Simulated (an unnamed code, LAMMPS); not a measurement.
## Glassy 85GeO2-15Li2O (mol %) (78 atoms): cost and accuracy of settings

Aim: see how far forces, energy, pressure and gap of glassy 85GeO2-15Li2O (mol %) (78 atoms) move when the settings change, and what each change costs. A setting counts as converged where the r.m.s. difference of forces stays under 1 % of the r.m.s. force.

Program: the unnamed code. Level of theory: Kohn-Sham DFT, PBE, PAW (set soft_2), plane waves. Results are calculated unless marked as measured.

This is a report of a sequence of runs, with most program output left out.

**1. The structure**

The cell holds 78 atoms: 22 Ge, 8 Li and 48 O. Its edges and angles: a = 10.336 Å, b = 10.336 Å, c = 10.336 Å, α = 90.0°, β = 90.0°, γ = 90.0°. 78 atoms (22 Ge, 8 Li, 48 O) placed at random at 3.6 g/cm³, melted at 4000 K for 10 ps at fixed volume with the Morse and Coulomb pair potential with partial charges (Pedone, Malavasi, Menziani, Cormack and Segre, J. Phys. Chem. B 110, 11780 (2006)). Quenched from 4000 K to 300 K at 100 K/ps and fixed volume, held 10 ps at zero pressure.

Limits known from the start: The quench rate of 100 K/ps far exceeds what a furnace or splat quench reaches, so expect more defects and frozen-in strain than in a real sample. The starting topology of bonds comes from the classical model, and needn't be the one that DFT or experiment would give. The Brillouin zone is sampled at Γ only, in a cell whose shortest periodic width is 10 Å.

**2. How the cell was made**

A classical potential supplies the starting structure, since it reaches far longer times than DFT.

This step: classical MD, Morse and Coulomb pair potential with partial charges (Pedone, Malavasi, Menziani, Cormack and Segre, J. Phys. Chem. B 110, 11780 (2006)) (LAMMPS 22 Jul 2025 - Update 4).

Contents of in.lmp:

```
# melt-quench of Ge22Li8O48
units metal
atom_style charge
boundary p p p
region box block 0 10.3772 0 10.3772 0 10.3772
create_box 3 box
mass 1 72.6300   # Ge
mass 2 6.9400   # Li
mass 3 15.9990   # O
create_atoms 1 random 22 619084 NULL overlap 1.5 maxtry 2000
create_atoms 2 random 8 619091 NULL overlap 1.5 maxtry 2000
create_atoms 3 random 48 619098 NULL overlap 1.5 maxtry 2000
pair_style hybrid/overlay pedone 5.5 coul/long 8.0
pair_coeff * * coul/long
pair_coeff 1 3 pedone 0.158118 2.294230 2.261313 5   # Ge-O
pair_coeff 2 3 pedone 0.001114 3.429506 2.681360 1   # Li-O
pair_coeff 3 3 pedone 0.042395 1.379316 3.618701 22   # O-O
set type 1 charge 2.4
set type 2 charge 0.6
set type 3 charge -1.2
kspace_style pppm 1.0e-4
neigh_modify delay 0 every 1 check yes
thermo_style custom step time temp pe press density
thermo_modify norm yes
timestep 0.002
thermo 100
min_style cg
minimize 1e-4 1e-4 200 2000
reset_timestep 0
velocity all create 4000 619085 mom yes dist gaussian
fix lim all nve/limit 0.05
fix lan all langevin 4000 4000 0.2 619086 zero yes
thermo 500
run 1000 post no
# [... 7 lines left out ...]
fix md all nvt temp 4000 300 0.2
run 18500 post no
unfix md
thermo 1666
fix md all npt temp 300 300 0.2 iso 0 0 2
run 5000 post no
unfix md
write_dump all custom glass.dump id type xs ys zs modify sort id
```

Command:

```bash
$ lmp -in in.lmp -log none -nocite
```

**3. Plane-wave single point**

The first run fixes the reference, at a cutoff of 420 eV.

Contents of input.yaml:

```yaml
crystal:
  lattice:
    - [10.33575, 0.0, 0.0]
    - [0.0, 10.33575, 0.0]
    - [0.0, 0.0, 10.33575]
  atoms:
    - { symbol: Ge, position: [0.70022, 0.31351, 0.93634] }
    - { symbol: Ge, position: [0.90353, 0.42634, 0.36374] }
    - { symbol: Ge, position: [0.94295, 0.6693, 0.15823] }
    - { symbol: Ge, position: [0.3554, 0.99261, 0.88662] }
    - { symbol: Ge, position: [0.85461, 0.07057, 0.4968] }
    - { symbol: Ge, position: [0.68267, 0.76603, 0.72791] }
    - { symbol: Ge, position: [0.17741, 0.45056, 0.85134] }
    - { symbol: Ge, position: [0.01561, 0.9914, 0.7551] }
[... 66 atom lines left out ...]
    - { symbol: O, position: [0.1807, 0.69801, 0.3453] }
    - { symbol: O, position: [0.82955, 0.6959, 0.69662] }
    - { symbol: O, position: [0.37053, 0.91824, 0.46982] }
    - { symbol: O, position: [0.35638, 0.22094, 0.56832] }
kpoints:
  mp_grid: { grid: [1, 1, 1] }
hamiltonian:
  xc: pbe
scf:
  occupations: { method: fermi_dirac, width: 0.025 }
output:
  forces: true
  stress: true
  populations: true
  dos:
    method: { smearing: { sigma: 0.1 } }
    de: 0.1
    projected: { site_lists: { Ge: [Ge], Li: [Li], O: [O] } }
  eigenvalues: true
  write_density: true
  write_potential: true
  volumetric_format: npy
  elf: true
```

Command:

```bash
$ dft run input.yaml --threads 4 --pin off --max-ram 8192MiB --backend cpu --events-out ev --progress --plain --runs-dir out
```

It took 38 s on 4 threads of Arm Neoverse N1, shared host; peak memory 1.5 GiB; 2.1 min of CPU time.

The program notes that the exchange-correlation potential is rough where the density is thin.

Read from the output:

```yaml
free_energy: -123360.8175 eV
free_energy_per_atom: -1581.5489 eV/atom
scf_cycles: 10
pressure: 8.118 GPa
r_m_s_force_component: 1.149 eV/Å
longest_force: 3.837 eV/Å
fermi_energy: 5.124 eV
spacing_of_highest_filled_and_lowest_empty_level: 0.8367 eV
spilling_of_the_projection: 0.00549
```

The r.m.s. force component of 1.1 eV/Å and the pressure of 8.1 GPa set the scale for the differences below.

**4. Functional r2SCAN (500 eV)**

The meta-GGA r2SCAN uses the kinetic energy density as well as the density and its gradient. Besides, the cutoff goes from 420 to 500 eV.

This step: Kohn-Sham DFT, r2SCAN, PAW (set soft_2), plane waves (unnamed code).

input.yaml, the sections that differ from step 3:

```yaml
hamiltonian:
  xc: r2scan
output:
  forces: true
  stress: true
  populations: true
  dos:
    method: { smearing: { sigma: 0.15 } }
    de: 0.1
    projected: { site_lists: { Ge: [Ge], Li: [Li], O: [O] } }
  eigenvalues: true
# crystal, kpoints, scf: as in step 3
```

Run time: 2.1 min. Hardware: 4 threads; peak memory 3.2 GiB.

Forces differ from the reference by 165 meV/Å r.m.s., 14 % of their size; the pressure by -5.5 GPa and the gap by +0.54 eV. It took 2.1 min and 10 cycles; the reference's time can't be set against it, since the two runs asked for unlike analyses.

**5. Cutoff 350 eV**

A lower cutoff means fewer plane waves; the question is what that does to the forces. It goes from 420 to 350 eV.

This step: Kohn-Sham DFT, PBE, PAW (set soft_2), plane waves (unnamed code).

Edit input.yaml of step 4 so:

```diff
@@ -10,3 +10,3 @@
 hamiltonian:
-  xc: r2scan
+  xc: pbe
 scf:
@@ -16,3 +16,3 @@
   stress: true
-  populations: true
+  populations: intrinsic
   dos:
@@ -22 +22,3 @@
   eigenvalues: true
+basis:
+  ecutwfc: "350 eV"
```

It took 34 s on 4 threads; peak memory 1.2 GiB.

The program notes that the cutoff lies under the one recommended for these potentials.

Forces differ from the reference by 16 meV/Å r.m.s., 1.4 % of their size, over a tolerance of 1 %; the energy by +59 meV/atom, the pressure by +0.23 GPa and the gap by -0.010 eV.

**6. Functional LDA**

LDA has no gradient correction and tends to overbind.

This step: Kohn-Sham DFT, LDA, PAW (set soft_2), plane waves (unnamed code).

Edit input.yaml of step 5 so:

```diff
@@ -10,3 +10,3 @@
 hamiltonian:
-  xc: pbe
+  xc: lda
 scf:
@@ -16,3 +16,3 @@
   stress: true
-  populations: intrinsic
+  populations: true
   dos:
@@ -22,3 +22 @@
   eigenvalues: true
-basis:
-  ecutwfc: "350 eV"
```

Wall time 35 s (4 threads); peak memory 1.4 GiB; 2.1 min of CPU time.

Forces differ from the reference by 206 meV/Å r.m.s., 18 % of their size; the pressure by -7.9 GPa and the gap by -0.080 eV.

**7. Cutoff 250 eV**

The basis is cut, and this run measures the price in accuracy. It goes from 420 to 250 eV.

This step: Kohn-Sham DFT, PBE, PAW (set soft_2), plane waves (unnamed code).

Edit input.yaml of step 6 so:

```diff
@@ -10,3 +10,3 @@
 hamiltonian:
-  xc: lda
+  xc: pbe
 scf:
@@ -22 +22,3 @@
   eigenvalues: true
+basis:
+  ecutwfc: "250 eV"
```

It took 18 s on 4 threads; peak memory 0.89 GiB; 66 s of CPU time.

Forces differ from the reference by 228 meV/Å r.m.s., 20 % of their size, far over a tolerance of 1 %; the energy by +1615 meV/atom, the pressure by +2.3 GPa and the gap by -0.15 eV. The setting is coarser than the default on purpose.

**8. The ladder side by side**

Differences are against the plane-wave reference (Kohn-Sham DFT, PBE, PAW (set soft_2), plane waves), whose r.m.s. force component is 1.15 eV/Å. Energies are set beside the reference only for runs with its functional, potentials and electron count. The program adds a Pulay correction for the finite basis to its stress, so pressure follows the cutoff otherwise than in a code without one. Times are for 4 threads of Arm Neoverse N1, shared host. The reference's time includes ELF and grids, which some other runs skip.

| run | Δ force, r.m.s. (meV/Å) | share of r.m.s. force (%) | Δ energy (meV/atom) | Δ pressure (GPa) | Δ gap (eV) | cycles | time | host memory (GiB) |
| --- | --- | --- | --- | --- | --- | --- | --- | --- |
| reference | - | - | - | - | - | 10 | 38 s | 1.5 |
| functional r2SCAN (500 eV) | 165 | 14.3 | - | -5.51 | 0.543 | 10 | 2.1 min | 3.2 |
| cutoff 350 eV | 16.5 | 1.43 | 58.7 | 0.228 | -0.0103 | 10 | 34 s | 1.2 |
| functional LDA | 206 | 17.9 | - | -7.93 | -0.0802 | 11 | 35 s | 1.4 |
| cutoff 250 eV | 228 | 19.9 | 1615 | 2.34 | -0.146 | 11 | 18 s | 0.89 |

**9. The reference in detail**

With the settings judged, the reference run is read for its physics.

Length of the force by element:

| element | coordination | atoms | mean length of the force (eV/Å) | spread | least | most |
| --- | --- | --- | --- | --- | --- | --- |
| Ge | all | 22 | 1.98 | 0.796 | 0.578 | 3.84 |
| Li | all | 8 | 0.659 | 0.184 | 0.353 | 0.862 |
| O | all | 48 | 1.94 | 0.698 | 0.477 | 3.52 |

Löwdin charges by element (they lack the spilled electrons, 0.044 e an atom on average):

| element | coordination | atoms | mean charge (e) | spread | least | most |
| --- | --- | --- | --- | --- | --- | --- |
| Ge | all | 22 | 1.61 | 0.0391 | 1.50 | 1.66 |
| Li | all | 8 | 0.802 | 0.0117 | 0.784 | 0.824 |
| O | all | 48 | -0.802 | 0.0657 | -1.00 | -0.729 |

Density of states as counts of states in windows of 1 eV (from the Fermi level), total and the larger projections:

| from (eV) | to (eV) | total | O p | Ge p | Ge s | O s |
| --- | --- | --- | --- | --- | --- | --- |
| -18 | -17 | 11.5 | 0.1 | 1.5 | 0.3 | 9.0 |
| -17 | -16 | 3.9 | 0.1 | 0.5 | 0.1 | 3.1 |
| -16 | -15 | 2.1 | 0.0 | 0.3 | 0.1 | 1.7 |
| -15 | -13 | 0.0 | 0.0 | 0.0 | 0.0 | 0.0 |
| -13 | -12 | 2.0 | 1.1 | 0.1 | 0.7 | 0.1 |
| -12 | -11 | 8.0 | 4.6 | 0.3 | 2.5 | 0.4 |
| -11 | -10 | 8.6 | 5.1 | 0.6 | 2.2 | 0.6 |
| -10 | -9 | 10.8 | 6.7 | 1.1 | 2.2 | 0.7 |
| -9 | -8 | 11.5 | 7.6 | 1.6 | 1.5 | 0.6 |
| -8 | -7 | 23.8 | 17.5 | 5.4 | 0.3 | 0.2 |
| -7 | -6 | 15.3 | 11.4 | 3.5 | 0.1 | 0.1 |
| -6 | -5 | 26.9 | 21.7 | 2.8 | 0.4 | 1.3 |
| -5 | -4 | 48.5 | 42.6 | 3.0 | 0.3 | 1.5 |
| -4 | -3 | 56.5 | 53.0 | 1.6 | 0.2 | 0.7 |
| -3 | -2 | 50.3 | 48.3 | 0.8 | 0.1 | 0.3 |
| -2 | -1 | 17.7 | 16.9 | 0.3 | 0.0 | 0.1 |
| -1 | 0 | 8.2 | 7.7 | 0.2 | 0.0 | 0.0 |
| 0 | 1 | 2.0 | 0.2 | 0.1 | 0.9 | 0.5 |
| 1 | 2 | 2.0 | 0.4 | 0.3 | 0.8 | 0.4 |
| 2 | 3 | 6.5 | 1.3 | 1.0 | 2.7 | 1.2 |
| 3 | 4 | 12.1 | 2.4 | 2.4 | 4.4 | 2.0 |
| 4 | 5 | 12.7 | 2.2 | 3.6 | 3.1 | 1.7 |

Between -26 and -18 eV lie 241 more states.

The stored curve holds about 547 of the 620 electrons; the rest, give or take the few that broadening carries across the Fermi level, lie in deeper levels below its range.

The levels nearest the highest filled one (over half full), pooled over k-points and spins:

| level less the highest filled one (eV) | occupation |
| --- | --- |
| -0.995 | 2 |
| -0.681 | 2 |
| -0.270 | 2 |
| -0.201 | 2 |
| -0.0624 | 2 |
| 0 | 2 |
| 0.837 | 0 |
| 2.24 | 0 |
| 2.59 | 0 |
| 2.81 | 0 |
| 2.96 | 0 |
| 3.47 | 0 |

Valence density in the ac plane at fractional y = 0.677, with atoms of Ge and Li and O within 0.2 Å of it. It is the smooth field of the valence electrons, not physical close to the nuclei.

Ten steps, logarithmic in the rise over the least value, from '_' (0 e/Å³) to '@' (33 e/Å³), each cell a mean:
```
________________________..--====::____________......______
__________________________........________________________
____________________________......________________________
____________________________..----::..____________________
......____________________..--++**++::..________..______..
++--..____________________..--++**++--........::--::..::==
@@**::______________________..--==--::......--++**==--==%%
%%++::..____________..________..............--++**==----##
--------..______..::--::..__________________..----::....::
::--====--..__..::++**++::..____________________..________
..--====::......--++**++--..______________________________
__..::::..::::::::--==--..________________________________
______....::--::......____________________________________
______..::--::::..________________________________________
______::==++==::..________________________________________
____..::++**++--..________________________________________
______::==++==::__________________________________________
________..::....________............________________......
..__________::--..______....--##**--....__________..--==--
--......____==**==______..::++@@@@++..__________..::**@@##
----==--::..--==::________..--****--..________....::**@@##
--==**++--..____________..::----::..________..::------==--
::==**++--..____________::==++++--..________::--==--::....
..::----..______________::++****--..________..----::..____
```
Columns run along a (10.3 Å), rows up along c (10.3 Å). Atoms in or near the plane, at fractional coordinates: Ge at (0.94, 0.16), Ge at (0.00, 0.71), Ge at (0.54, 0.18), Li at (0.25, 0.17), O at (0.56, 0.78), O at (0.35, 0.57), O at (0.09, 0.08), O at (0.50, 0.02), O at (0.83, 0.70).

ELF in the ac plane at fractional y = 0.677, with atoms of Ge and Li and O within 0.2 Å of it. It is the smooth field of the valence electrons, not physical close to the nuclei.

Ten even steps from '_' (0.01 × 1e-1) to '@' (9.80 × 1e-1), each cell a mean:
```
..--==--..____________--**####%%##==..____::++**##**==..__
________________________::====--::__________..------..____
__....____________________....::::::..____________________
..::::::__________________::++######++::..________________
::::::::..______________..==####**####==....::==++==::....
........________________..++%%##++####--..::++##%%##==::..
____....__________....____::##%%%%##==::..--####**##++::__
__..------..____--++++--..__::====--::....==####**##++::__
::++####**--__::**%%%%##++..____________..::**%%%%##==::..
++####%%##==..--####**####==________..____..--****==....::
**%%%%%%##--..--####++##%%++..____....________......____::
++####**--::::::==##%%%%##==..__________________________..
..........::::::::--++++==::______________________________
____..--++++==--::....____________________________________
____==####**##**==..________________________________....__
____++%%##++####==..______________________________....::..
____--##%%%%%%##--__..::::........____....________..::::::
..____--**##++--____::==--::..........::--..______....::..
......______..--::__--==--::..____..::----..____..........
::--====::__**@@%%__..::::::..____..::::..____..::::______
--**##%%##::--##++______..::::..........____::====--..____
++##++**%%**..________..--++**++==::..____--**####**--::::
**##**##%%**--______..==##%%**####==..__..++##%%%%##++::::
==##%%%%##==..______..++%%%%++**%%**..__..==##%%%%##++....
```
Columns run along a (10.3 Å), rows up along c (10.3 Å). Atoms in or near the plane, at fractional coordinates: Ge at (0.94, 0.16), Ge at (0.00, 0.71), Ge at (0.54, 0.18), Li at (0.25, 0.17), O at (0.56, 0.78), O at (0.35, 0.57), O at (0.09, 0.08), O at (0.50, 0.02), O at (0.83, 0.70).

Mean Löwdin charges: Ge +1.61, Li +0.80, O -0.80 e (they miss 0.55 % of the electrons, so they add up to more than the cell's charge). The largest share in the top eV of filled states is O p (96 % of the projected weight), and in the lowest eV of empty states Ge s (45 % of the projected weight).

[end of part 1 of 2]

[Logs are printed without paths, hosts, clocks, repeated set-up lines and the standing remarks that a program may print on its own settings, such as how far it seeks lower states.]

[Hosts, paths, dates, database ids (printed as entryN), source tags and the programs' standing remarks are cut or masked in the printed files.]
